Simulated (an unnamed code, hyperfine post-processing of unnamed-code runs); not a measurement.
# Li2MnP2O7: working out a paramagnetic 31P shift

A spin-polarised calculation (DFT, PBEsol+U, plane-wave PAW, default files (PAW set soft_2), collinear spin, scalar-relativistic; the unnamed code) with all Mn moments parallel (S = 2.5 each) puts a spin density ρ↑ − ρ↓ of 0.2226 e/Å³, counted along the moments, at one P nucleus (2 Mn through links of 123° (1) and 134° (1)). Take g = 2, spin-only moments and Θ = 0 K (a pure Curie law); γ/2π of 31P is 17.2515 MHz/T.

**Task.** Find the contact field, the hyperfine constant and the contact shift at 340 K and 360 K, supposing that the crystal is a paramagnet with these local moments at both.

1. A spin density ρ_s carries a moment density μB ρ_s, and the contact field is B_c = (2μ₀/3) μB ρ_s. For 1 e/Å³ that is 7.769 T, so B_c = 1.729 T.

2. With H = A S·I summed over the ions, A = γB_c/(2πS) = 17.2515 × 1.729 / 2.5 = 11.9 MHz.

3. In a field B0 the paramagnet reaches only a fraction of saturation, M/M_sat = g μB (S + 1) B0 / [3 k_B (T − Θ)]. At 340 K this is 4.6098e-03 per tesla, or 4.33 % at 9.4 T.

4. The shift is that fraction of B_c over B0, so B0 drops out: δ = 1.729 × 4.6098e-03 × 10⁶ = 7970 ppm at 340 K.

5. At 360 K it scales by (340 − Θ)/(360 − Θ) = 0.944, to 7530 ppm.

6. The sign says that the spin at the nucleus is parallel to the Mn moments, as where half-filled orbitals delocalise onto the site. Over this level and the 2 others of the session's ladder with the same moment and an open gap (any hybrids aside), the field runs from 1.73 to 1.94 T. Orbital and pseudocontact parts are not included.

The run (unnamed code, SCF and fields at the nuclei, PBEsol+U, spin-polarised, Li2MnP2O7, 24 atoms, k-mesh 5×5×3, cutoff 420 eV) took 56 s on 4 threads of Arm Neoverse V2, shared host.

[Hosts, paths, dates, database ids (printed as entryN), source tags and the programs' standing remarks are cut or masked in the printed files.]
